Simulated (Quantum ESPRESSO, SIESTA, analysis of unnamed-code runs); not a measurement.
# CaF2 (Fm-3m):H_i (bond centre, by F), a ladder of methods on one cell (SIESTA)

Question: at which Fermi levels does H_i (bond centre, by F) in CaF2 (Fm-3m) change its charge, and how much of the answer depends on the k-points? The model is a cell of 81 host atoms with 1 H put in.

Calculated with SIESTA 5.4.2; SIESTA numerical-orbital DFT, PBEsol, DZP basis, PseudoDojo 0.4.1 potentials converted to PSML; charged supercells in a uniform background, point-charge correction with alignment at far sites; the defect is named by its starting site, which the atom put in leaves on relaxing, at some charges or all.

## (1) The structure

The cell holds 82 atoms: 27 Ca, 54 F and 1 H. Its edges and angles: a = 11.690 Å, b = 11.690 Å, c = 11.690 Å, α = 60.0°, β = 60.0°, γ = 60.0°. It derives from CaF2 (space group Fm-3m). Nearest the centre at fractional (0.375, 0.375, 0.542): H82 at 0.00 Å, Ca43 at 1.19 Å, F42 at 1.19 Å, F14 at 2.28 Å, F32 at 2.28 Å, F5 at 2.28 Å, F36 at 3.00 Å, F18 at 3.00 Å.

As a file:

```xyz
82
Lattice="0.0005 8.2661 8.2661 8.2661 0.0005 8.2661 8.2661 8.2661 0.0005" Properties=species:S:1:pos:R:3 pbc="T T T"
Ca    0.0000    0.0000    0.0000
F     4.1332    4.1332    4.1332
F     1.3777    1.3777    1.3777
Ca    2.7554    2.7554    0.0002
F     6.8886    6.8886    4.1333
F     4.1331    4.1331    1.3779
Ca    5.5108    5.5108    0.0003
F     9.6439    9.6439    4.1335
F     6.8885    6.8885    1.3780
Ca    2.7554    0.0002    2.7554
F     6.8886    4.1333    6.8886
F     4.1331    1.3779    4.1331
Ca    5.5108    2.7555    2.7555
F     9.6439    6.8887    6.8887
F     6.8885    4.1333    4.1333
Ca    8.2661    5.5109    2.7557
F    12.3993    9.6441    6.8889
F     9.6439    6.8886    4.1334
Ca    5.5108    0.0003    5.5108
F     9.6439    4.1335    9.6439
F     6.8885    1.3780    6.8885
Ca    8.2661    2.7557    5.5109
F    12.3993    6.8889    9.6441
F     9.6439    4.1334    6.8886
Ca   11.0215    5.5111    5.5111
F    15.1547    9.6443    9.6443
F    12.3992    6.8888    6.8888
Ca    0.0002    2.7554    2.7554
F     4.1333    6.8886    6.8886
F     1.3779    4.1331    4.1331
Ca    2.7555    5.5108    2.7555
F     6.8887    9.6439    6.8887
F     4.1333    6.8885    4.1333
Ca    5.5109    8.2661    2.7557
F     9.6441   12.3993    6.8889
F     6.8886    9.6439    4.1334
Ca    2.7555    2.7555    5.5108
F     6.8887    6.8887    9.6439
F     4.1333    4.1333    6.8885
Ca    5.5109    5.5109    5.5109
F     9.6441    9.6441    9.6441
F     6.8886    6.8886    6.8886
Ca    8.2663    8.2663    5.5111
F    12.3995   12.3995    9.6443
F     9.6440    9.6440    6.8888
Ca    5.5109    2.7557    8.2661
F     9.6441    6.8889   12.3993
F     6.8886    4.1334    9.6439
Ca    8.2663    5.5111    8.2663
F    12.3995    9.6443   12.3995
F     9.6440    6.8888    9.6440
Ca   11.0217    8.2664    8.2664
F    15.1549   12.3996   12.3996
F    12.3994    9.6442    9.6442
Ca    0.0003    5.5108    5.5108
F     4.1335    9.6439    9.6439
F     1.3780    6.8885    6.8885
Ca    2.7557    8.2661    5.5109
F     6.8889   12.3993    9.6441
F     4.1334    9.6439    6.8886
Ca    5.5111   11.0215    5.5111
F     9.6443   15.1547    9.6443
F     6.8888   12.3992    6.8888
Ca    2.7557    5.5109    8.2661
F     6.8889    9.6441   12.3993
F     4.1334    6.8886    9.6439
Ca    5.5111    8.2663    8.2663
F     9.6443   12.3995   12.3995
F     6.8888    9.6440    9.6440
Ca    8.2664   11.0217    8.2664
F    12.3996   15.1549   12.3996
F     9.6442   12.3994    9.6442
Ca    5.5111    5.5111   11.0215
F     9.6443    9.6443   15.1547
F     6.8888    6.8888   12.3992
Ca    8.2664    8.2664   11.0217
F    12.3996   12.3996   15.1549
F     9.6442    9.6442   12.3994
Ca   11.0218   11.0218   11.0218
F    15.1550   15.1550   15.1550
F    12.3995   12.3995   12.3995
H     7.5775    7.5775    6.1999
```

Screening for the image-charge correction: ε∞ = 2.32, ε0 = 8.09, from a response run on this crystal (DFPT, PBEsol, Quantum ESPRESSO) at that run's own cell.

The cell's shortest repeat is 11.7 Å.

The primitive cell was relaxed at this level beforehand, to 41.83 Å³.

The defect-free supercell was relaxed beforehand, from displaced atoms: they ended at most 0.01 Å from the sites they started about, so the symmetric structure holds.

## (2) Band edges

Levels are counted from the valence top, which comes from the unit cell, dense mesh; the energy of the host comes from the defect-free supercell at the defects' own k-points, so that the host's part of the sampling error cancels.

Input file host.fdf:

```
SystemName                      CaF2
SystemLabel                     host
NumberOfSpecies                 2
NumberOfAtoms                   3
%block ChemicalSpeciesLabel
  1   20 Ca
  2    9 F
%endblock ChemicalSpeciesLabel
LatticeConstant                 1.0 Ang
%block LatticeVectors
     0.000158000     2.755377000     2.755377000
     2.755377000     0.000158000     2.755377000
     2.755377000     2.755377000     0.000158000
%endblock LatticeVectors
AtomicCoordinatesFormat         Fractional
%block AtomicCoordinatesAndAtomicSpecies
     0.000000000     0.000000000     0.000000000  1
     0.750001270     0.750001270     0.750001270  2
     0.249998730     0.249998730     0.249998730  2
%endblock AtomicCoordinatesAndAtomicSpecies
%block kgrid.MonkhorstPack
   10   0   0  0.00
    0  10   0  0.00
    0   0  10  0.00
%endblock kgrid.MonkhorstPack
XC.Functional                   GGA
XC.Authors                      PBEsol
PAO.BasisSize                   DZP
PAO.EnergyShift                 0.005 Ry
Mesh.Cutoff                     300 Ry
OccupationFunction              FD
ElectronicTemperature           0.01 eV
MaxSCFIterations                150
SCF.MustConverge                true
SCF.Mixer.Method                Pulay
SCF.Mixer.Weight                0.2
SCF.Mixer.History               10
SCF.DM.Tolerance                1.0e-4
SCF.H.Tolerance                 1.0e-3 eV
WriteForces                     true
Charge.Mulliken                 end
```

Launch:

```console
$ OMP_NUM_THREADS=1 siesta host.fdf > host.out
```

The program printed:

```text
Version         : 5.4.2

                           ***********************
                           *  WELCOME TO SIESTA  *
                           ***********************

[...]
reinit: Reading from file host.fdf

reinit: -----------------------------------------------------------------------
reinit: System Name: CaF2
reinit: -----------------------------------------------------------------------
reinit: System Label: host
reinit: -----------------------------------------------------------------------

initatom: Reading input for the pseudopotentials and atomic orbitals ----------
Species number:   1 Atomic number:   20 Label: Ca
Species number:   2 Atomic number:    9 Label: F

[... pseudopotential checks and orbital generation ...]

prinput: Basis input

PAO.BasisType split

%block ChemicalSpeciesLabel
    1   20 Ca                      # Species index, atomic number, species label
    2    9 F                       # Species index, atomic number, species label
%endblock ChemicalSpeciesLabel

%block PAO.Basis                 # Define Basis set
# WARNING: This information might be incomplete!
[...]
(Free)E + p*V (eV/cell)    -2393.3425
Target enthalpy (eV/cell)    -2393.3385
[...]
siesta: Final energy (eV):
siesta:  Band Struct. =    -510.388188
siesta:       Kinetic =    1243.194237
siesta:       Hartree =     615.950871
siesta:         Exch. =    -461.727381
siesta:         Corr. =     -33.750327
siesta:   Exch.-corr. =    -495.477708
siesta:  Ion-electron =   -2459.297160
siesta:       Ion-ion =   -1297.708697
siesta:         Total =   -2393.338457
siesta:         Fermi =      -6.660016
[...]
siesta: Stress tensor (static) (eV/Ang**3):
siesta:     0.000095   -0.000019   -0.000019
siesta:    -0.000019    0.000095   -0.000019
siesta:    -0.000019   -0.000019    0.000095
[...]
siesta: Cell volume =         41.834610 Ang**3
[...]
siesta: Pressure (static):
siesta:                Solid            Molecule  Units
siesta:          -0.00000104         -0.00000112  Ry/Bohr**3
siesta:          -0.00009549         -0.00010248  eV/Ang**3
siesta:          -0.15299696         -0.16419789  kBar
[...]
mulliken: Qtot =       24.000

Mulliken Atomic Populations:
Atom #   charge [q] valence [e]  Species
     1     1.298671    8.701329  Ca
     2    -0.649335    7.649335  F
     3    -0.649335    7.649335  F
 Total     0.000000

Job completed
```

Wall time 14 s (1 MPI rank of Arm Neoverse V1, shared host); peak memory 0.19 GiB.

The gap at this level is 6.52 eV.

Test of the sampling: at one point at (¼, ¼, ¼) the host's energy lies 1 meV an atom below its value on the primitive cell's dense mesh, close enough for the relaxations.

(Continued in part 2 of 3.)

[Logs are printed without paths, hosts, clocks, repeated set-up lines and the standing remarks that a program may print on its own settings, such as how far it seeks lower states.]

[Hosts, paths, dates, database ids (printed as entryN), source tags and the programs' standing remarks are cut or masked in the printed files.]

[For some hosts the program warned that the k-mesh of the response run may be too coarse for force constants and the static dielectric constant; such warnings are not shown here.]

[Charge tables in the logs are Mulliken or Hirshfeld populations, whose sizes and signs can differ; where basis functions stand at a vacancy, SIESTA counts their charge against the missing atom's valence.]

[In relaxation paths of CP2K, step 0 can be the structure after the first move, since the trajectory file begins there, and the last row can be the final structure solved once more.]

[This study's Quantum ESPRESSO runs used version 7.5.]
